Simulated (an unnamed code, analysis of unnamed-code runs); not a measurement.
## BaSnF6 (R-3), nudged elastic band: V_F hop (2.7 Å) (q = +1)

Aim: the barrier of one jump in BaSnF6 (R-3) at charge +1: V_F hop (2.7 Å). The model is a cell of 64 host atoms with 1 F taken out; F is the atom that moves.

Method: plane-wave PAW DFT, PBEsol; nudged elastic band between two relaxed defect structures at fixed charge in a uniform background, in the unnamed code.

This is a report of a sequence of runs, with most program output left out.

### Step 1. Set-up

The cell holds 63 atoms: 8 Ba, 8 Sn and 47 F. Its edges and angles: a = 9.874 Å, b = 9.874 Å, c = 9.874 Å, α = 97.5°, β = 97.5°, γ = 97.5°. It derives from BaSnF6 (space group R-3). Nearest the centre at fractional (0.710, 0.606, 0.185): F51 at 1.33 Å, Sn50 at 1.47 Å, F55 at 2.36 Å, F52 at 2.57 Å, Ba49 at 2.58 Å, F39 at 2.64 Å, F40 at 3.20 Å, F54 at 3.21 Å. The cell carries charge +1.

The cell's shortest repeat is 9.9 Å.

### Step 2. Relaxation of the start point, charge +1

The ends come first: from an unrelaxed start the top is counted from too high an energy, and the barrier comes out too low. Small random displacements break the symmetry of the ideal sites, so that the defect can distort if it gains by it. The charge of +1 is set by the electron count, and a uniform background keeps the cell neutral.

Contents of qp1_c64k1.start/input.yaml:

```yaml
crystal:
  lattice:
    - [7.42103037, 4.28453385, 4.90544117]
    - [-7.42103037, 4.28453385, 4.90544117]
    - [0.0, -8.5690678, 4.90544108]
  atoms:
    - { symbol: Ba, position: [0.0, 0.0, 0.0] }
    - { symbol: Sn, position: [0.25, 0.25, 0.25] }
    - { symbol: F, position: [0.12931009, 0.08510927, 0.28427488] }
    - { symbol: F, position: [0.28427488, 0.12931009, 0.08510927] }
    - { symbol: F, position: [0.41489073, 0.21572512, 0.37068991] }
    - { symbol: F, position: [0.21572512, 0.37068991, 0.41489073] }
    - { symbol: F, position: [0.37068991, 0.41489073, 0.21572512] }
    - { symbol: F, position: [0.08510927, 0.28427488, 0.12931009] }
[... 51 atom lines left out ...]
    - { symbol: F, position: [0.91489073, 0.71572512, 0.87068991] }
    - { symbol: F, position: [0.71572512, 0.87068991, 0.91489073] }
    - { symbol: F, position: [0.87068991, 0.91489073, 0.71572512] }
    - { symbol: F, position: [0.58510927, 0.78427488, 0.62931009] }
total_charge: 1
basis:
  ecutwfc: 420
  xc_grid: 2
hamiltonian:
  xc: pbesol
kpoints:
  mp_grid: { grid: [1, 1, 1] }
scf:
  occupations: { method: fixed }
  max_iter: 120
output:
  forces: true
relax:
  f_tol: 0.02
  max_steps: 70
  random_displacement: { amplitude: 0.03, seed: 6917 }
```

Run with:

```console
$ dft run input.yaml --threads 32 --pin off --max-ram 84787MiB --backend cuda --events-out ev --progress --plain --runs-dir out --max-vram 78GiB
```

It took 4 s on 1 × NVIDIA GB200 with 32 threads of Arm Neoverse V2, shared host; peak memory 1.1 GiB.

Relaxation path:

| step | energy less that of the first step (eV) | largest force component (eV/Å) |
| --- | --- | --- |
| 1 | 0.0000 | 2.3463 |
| 2 | -0.9726 | 0.8520 |
| 3 | -1.2224 | 0.4015 |
| 4 | -1.3255 | 0.1113 |
| 5 | -1.3315 | 0.0617 |
| 6 | -1.3354 | 0.0260 |
| 7 | -1.3367 | 0.0102 |

The atoms that moved most (Å, from the sites as typed, ahead of the random displacement, the mean shift of all atoms taken out):

```csv
atom,dx,dy,dz,length
F51,-0.010,-0.305,-0.094,0.319
F38,-0.220,0.200,-0.057,0.303
F55,0.095,-0.261,-0.085,0.290
Sn50,-0.066,0.231,0.108,0.263
F54,-0.074,0.156,0.101,0.201
F61,0.035,-0.171,-0.016,0.176
Ba56,-0.023,-0.143,0.021,0.146
Ba49,-0.022,0.039,-0.138,0.145
```

Neighbours of F51 at the end:

```csv
atom,distance (Å)
Sn50,1.942
F55,2.577
F39,2.653
F52,2.773
F46,2.776
Ba49,2.835
F60,2.953
Ba17,2.981
```

This step gave:

* free energy: -132188.8544 eV
* r.m.s. move of the farther half of the atoms: 0.05967 Å
* largest move from the ideal geometry of this structure, a common shift of the far atoms taken out: 0.3176 Å

The relaxation gained 1.337 eV and ended with a largest force component of 0.010 eV/Å.

### Step 3. Relaxation of the end point, charge +1

The end point is relaxed in the same cell and settings, so that the two energies compare. Atoms more than 3.2 Å from the middle of the hop start where the first relaxation left them, the nearer ones on or close to their ideal places, with small random displacements.

Contents of qp1_c64k1.end/input.yaml:

```yaml
crystal:
  lattice:
    - [7.42103037, 4.28453385, 4.90544117]
    - [-7.42103037, 4.28453385, 4.90544117]
    - [0.0, -8.5690678, 4.90544108]
  atoms:
    - { symbol: Ba, position: [0.00780406, 0.00759036, -0.00302487] }
    - { symbol: Sn, position: [0.25495132, 0.25290569, 0.25244637] }
[... 4 atom lines left out ...]
    - { symbol: F, position: [0.37972318, 0.41732972, 0.2202847] }
[... 30 atom lines left out ...]
    - { symbol: F, position: [0.70377043, 0.38893672, 0.39529768] }
    - { symbol: F, position: [0.87068991, 0.41489073, 0.21572512] }
    - { symbol: F, position: [0.58409217, 0.28632231, 0.12174079] }
[... 5 atom lines left out ...]
    - { symbol: F, position: [0.71727328, 0.37155363, 0.9110842] }
[... 2 atom lines left out ...]
    - { symbol: Ba, position: [0.5, 0.5, 0.0] }
    - { symbol: Sn, position: [0.75, 0.75, 0.25] }
    - { symbol: F, position: [0.635119, 0.58194, 0.284689] }
    - { symbol: F, position: [0.91489073, 0.71572512, 0.37068991] }
    - { symbol: F, position: [0.71108013, 0.86334241, 0.40788487] }
    - { symbol: F, position: [0.87762741, 0.93241886, 0.21031502] }
    - { symbol: F, position: [0.58510927, 0.78427488, 0.12931009] }
[... 7 atom lines left out ...]
    - { symbol: F, position: [0.58543804, 0.78829953, 0.63421639] }
total_charge: 1
basis:
  ecutwfc: 420
  xc_grid: 2
hamiltonian:
  xc: pbesol
kpoints:
  mp_grid: { grid: [1, 1, 1] }
scf:
  occupations: { method: fixed }
  max_iter: 120
output:
  forces: true
relax:
  f_tol: 0.02
  max_steps: 70
  random_displacement: { amplitude: 0.01, seed: 6917 }
```

It took 3.8 s on 1 × NVIDIA GB200 with 32 threads; peak memory 1.1 GiB; 15 s of CPU time.

The steps of the relaxation:

| step | energy less that of the first step (eV) | largest force component (eV/Å) |
| --- | --- | --- |
| 1 | 0.0000 | 1.9250 |
| 2 | -1.0214 | 0.7077 |
| 3 | -1.2879 | 0.4404 |
| 4 | -1.3531 | 0.1018 |
| 5 | -1.3593 | 0.0199 |
| 6 | -1.3593 | 0.0200 |
| 7 | -1.3600 | 0.0155 |

The atoms that moved most (Å, from the sites as typed, ahead of the random displacement):

```
atom      dx      dy      dz  length
 F55   0.261   0.141  -0.103   0.314
 F54   0.064  -0.205  -0.174   0.276
 F53  -0.125  -0.148   0.187   0.269
Sn50  -0.173  -0.167   0.103   0.261
 F51   0.112   0.211  -0.103   0.260
 F38   0.189  -0.152   0.043   0.246
 F61  -0.106   0.202   0.023   0.229
 F60  -0.056  -0.152  -0.033   0.165
```

Neighbours of F51 at the end:

```csv
atom,distance (Å)
Sn50,1.941
F55,2.576
F38,2.735
F52,2.775
Ba49,2.846
F21,2.870
F39,2.889
F7,2.904
```

This step gave:

```yaml
free_energy: -132188.8544 eV
r_m_s_move_of_the_farther_half_of_the_atoms: 0.05982 Å
largest_move_from_the_ideal_geometry_of_this_structure_a_common_shift_of_the_far_atoms_taken_out: 0.3256 Å
```

The relaxation gained 1.360 eV and ended with a largest force component of 0.016 eV/Å. The end lies within 1 meV of the start.

### Step 4. Nudged elastic band, charge +1

3 movable images are laid between the ends on a pair-potential path, which keeps atoms from colliding in the first guess. Each image feels the true force across the path and a spring force along it. The highest image is set to climb to the top of the path.

This step: plane-wave PAW DFT, PBEsol; nudged elastic band between two relaxed defect structures at fixed charge in a uniform background.

Contents of qp1_c64k1.neb/input.yaml:

```yaml
crystal:
  lattice:
    - [7.42103037, 4.28453385, 4.90544117]
    - [-7.42103037, 4.28453385, 4.90544117]
    - [0.0, -8.5690678, 4.90544108]
  atoms:
    - { symbol: Ba, position: [0.0092102, 0.00802716, -0.0028863] }
    - { symbol: Sn, position: [0.25635746, 0.2533425, 0.25258494] }
    - { symbol: F, position: [0.13297194, 0.09095963, 0.28850008] }
    - { symbol: F, position: [0.28896185, 0.13191708, 0.08683281] }
    - { symbol: F, position: [0.41948349, 0.21585807, 0.37265142] }
    - { symbol: F, position: [0.22131536, 0.37312264, 0.41788314] }
    - { symbol: F, position: [0.38112932, 0.41776652, 0.22042327] }
    - { symbol: F, position: [0.09314666, 0.28782055, 0.13017491] }
    - { symbol: Ba, position: [0.00711059, 0.00518597, 0.50566851] }
    - { symbol: Sn, position: [0.24923635, 0.24804645, 0.74700254] }
    - { symbol: F, position: [0.1305149, 0.08181172, 0.7802255] }
    - { symbol: F, position: [0.28430995, 0.12956205, 0.58183163] }
    - { symbol: F, position: [0.41487599, 0.21463768, 0.86623206] }
    - { symbol: F, position: [0.21526046, 0.36745955, 0.91219816] }
    - { symbol: F, position: [0.369332, 0.41492131, 0.71539691] }
    - { symbol: F, position: [0.08470969, 0.2820589, 0.62697549] }
    - { symbol: Ba, position: [0.00373743, 0.49637984, -0.00149493] }
    - { symbol: Sn, position: [0.25296439, 0.74626387, 0.24997533] }
    - { symbol: F, position: [0.1305887, 0.58457421, 0.28752321] }
    - { symbol: F, position: [0.28065343, 0.62457898, 0.08254208] }
    - { symbol: F, position: [0.42048633, 0.70508634, 0.36421704] }
    - { symbol: F, position: [0.22302209, 0.86814863, 0.41631729] }
    - { symbol: F, position: [0.37360933, 0.91015258, 0.21377545] }
    - { symbol: F, position: [0.08435749, 0.78362294, 0.13532931] }
    - { symbol: Ba, position: [0.00056996, 0.49934273, 0.4996465] }
    - { symbol: Sn, position: [0.24822576, 0.75178073, 0.75002372] }
    - { symbol: F, position: [0.12807166, 0.58594195, 0.78285765] }
    - { symbol: F, position: [0.28468094, 0.63193168, 0.58582668] }
    - { symbol: F, position: [0.41298429, 0.71719575, 0.87127735] }
    - { symbol: F, position: [0.21347759, 0.87110479, 0.91563572] }
    - { symbol: F, position: [0.36852899, 0.91753363, 0.71703666] }
    - { symbol: F, position: [0.08351768, 0.78596985, 0.62835023] }
    - { symbol: Ba, position: [0.49715566, 0.00436936, -0.00384982] }
    - { symbol: Sn, position: [0.74895631, 0.25338839, 0.24545391] }
    - { symbol: F, position: [0.63137115, 0.0858578, 0.27976853] }
    - { symbol: F, position: [0.78622714, 0.13248598, 0.08240363] }
    - { symbol: F, position: [0.90685973, 0.22152062, 0.37701163] }
    - { symbol: F, position: [0.70517657, 0.38937352, 0.39543624] }
    - { symbol: F, position: [0.87725351, 0.41325312, 0.2126476] }
    - { symbol: F, position: [0.58549831, 0.28675911, 0.12187936] }
    - { symbol: Ba, position: [0.49869296, -0.00017734, 0.50052435] }
    - { symbol: Sn, position: [0.75239874, 0.24753185, 0.74900696] }
    - { symbol: F, position: [0.63262195, 0.08430774, 0.78779445] }
    - { symbol: F, position: [0.78459793, 0.12203688, 0.58605805] }
    - { symbol: F, position: [0.92022537, 0.21781593, 0.86888909] }
    - { symbol: F, position: [0.71867942, 0.37199043, 0.91122277] }
    - { symbol: F, position: [0.86958576, 0.41083056, 0.70756028] }
    - { symbol: F, position: [0.58716411, 0.28039287, 0.62697422] }
    - { symbol: Ba, position: [0.49105556, 0.49362546, -0.01247283] }
    - { symbol: Sn, position: [0.76225689, 0.77075068, 0.23936233] }
    - { symbol: F, position: [0.76573474, 0.61171321, 0.10237403] }
    - { symbol: F, position: [0.90889358, 0.71631842, 0.36335677] }
    - { symbol: F, position: [0.71248627, 0.86377921, 0.40802344] }
    - { symbol: F, position: [0.87903355, 0.93285566, 0.21045359] }
    - { symbol: F, position: [0.57595764, 0.76190484, 0.14378116] }
    - { symbol: Ba, position: [0.49475641, 0.49738882, 0.51254114] }
    - { symbol: Sn, position: [0.74883383, 0.74994135, 0.75579693] }
    - { symbol: F, position: [0.62525532, 0.58339682, 0.78387232] }
    - { symbol: F, position: [0.78377277, 0.63369221, 0.58790162] }
    - { symbol: F, position: [0.90808313, 0.70947399, 0.88008696] }
    - { symbol: F, position: [0.71068895, 0.8605306, 0.92708625] }
    - { symbol: F, position: [0.872098, 0.91560454, 0.72824197] }
    - { symbol: F, position: [0.58684418, 0.78873634, 0.63435496] }
total_charge: 1
basis:
  ecutwfc: 420
  xc_grid: 2
hamiltonian:
  xc: pbesol
kpoints:
  mp_grid: { grid: [1, 1, 1] }
scf:
  occupations: { method: fixed }
  max_iter: 120
output:
  forces: true
neb:
  images: 3
  f_tol: 0.04
  climbing: true
  initial_path: idpp
  max_iterations: 45
  order_check: false
  final_atoms:
    - { symbol: Ba, position: [0.00138277, -0.00035932, -0.0014501] }
    - { symbol: Sn, position: [0.25147821, 0.24699628, 0.25140339] }
[... 4 atom lines left out ...]
    - { symbol: F, position: [0.37300025, 0.4117293, 0.2170443] }
[... 30 atom lines left out ...]
    - { symbol: F, position: [0.71549692, 0.37261618, 0.4095135] }
    - { symbol: F, position: [0.86609953, 0.41965221, 0.20467226] }
    - { symbol: F, position: [0.58417925, 0.27980575, 0.12399563] }
[... 5 atom lines left out ...]
    - { symbol: F, position: [0.72207018, 0.37996488, 0.91723435] }
[... 2 atom lines left out ...]
    - { symbol: Ba, position: [0.48900066, 0.49014139, -0.00667613] }
    - { symbol: Sn, position: [0.74081305, 0.76147915, 0.26946631] }
    - { symbol: F, position: [0.64585073, 0.57501093, 0.26072181] }
    - { symbol: F, position: [0.90970646, 0.71283258, 0.36326936] }
    - { symbol: F, position: [0.71160854, 0.87804622, 0.43161379] }
    - { symbol: F, position: [0.86410866, 0.90771946, 0.21393249] }
    - { symbol: F, position: [0.60319587, 0.76456537, 0.11078882] }
[... 7 atom lines left out ...]
    - { symbol: F, position: [0.58404303, 0.78464599, 0.6313552] }
```

Run time: 8.5 s. Hardware: 1 × NVIDIA GB200 with 32 threads; peak memory 1.6 GiB; 32 s of CPU time.

Images along the path:

```csv
image,path (Å),energy (eV),"F51: x, y, z (Å)"
0,0.000,0.0000,"1.143, 5.024, 7.259"
1,0.614,0.0292,"1.058, 4.546, 7.190"
2,1.227,0.0557,"0.930, 3.993, 7.171"
3,1.870,0.0281,"0.728, 3.451, 7.193"
4,2.513,0.0000,"0.526, 2.997, 7.268"
```

This step gave:

| Item | Value |
| --- | --- |
| free energy | -132188.7988 eV |
| barrier forward | 0.05567 eV |
| barrier backward | 0.05567 eV |
| end less start | 3.50e-6 eV |
| hop length | 2.120 Å |

Track of the atom that was set to move:

| image | x (Å) | y (Å) | z (Å) | nearest neighbour | distance (Å) |
| --- | --- | --- | --- | --- | --- |
| 0 | 1.143 | 5.024 | 7.259 | Sn | 1.942 |
| 1 | 1.058 | 4.546 | 7.19 | Sn | 1.936 |
| 2 | 0.93 | 3.993 | 7.171 | Sn | 1.932 |
| 3 | 0.728 | 3.451 | 7.193 | Sn | 1.934 |
| 4 | 0.526 | 2.997 | 7.268 | Sn | 1.941 |

The band met its tolerance of 0.04 eV/Å after 7 iterations, with image 2 on top (the start counts as 0). F51, which moves farthest between the ends, has 1 Sn at 1.94 Å nearest at the start and 1 Sn at 1.93 Å at the top.

### Step 5. Summary of results

- barrier forward: 0.06 eV
- barrier backward: 0.06 eV
- end less start: 0.00 eV
- hop length: 2.12 Å
- band iterations, as the log counts them: 7

**Reading.** The top of the band lies 0.06 eV above the start and 0.06 eV above the end. The order of the top as a saddle was not checked for all atoms, so a bent path could be lower. No image-charge correction is applied; it largely cancels along a path if the charge stays localised alike. What this leaves open: sampling at the zone centre alone can move energies of charged and open-shell states by tenths of an eV or more in cells of this size; spin–orbit coupling, which can matter with heavy atoms, is left out.

[Logs are printed without paths, hosts, clocks, repeated set-up lines and the standing remarks that a program may print on its own settings, such as how far it seeks lower states.]

[Hosts, paths, dates, database ids (printed as entryN), source tags and the programs' standing remarks are cut or masked in the printed files.]
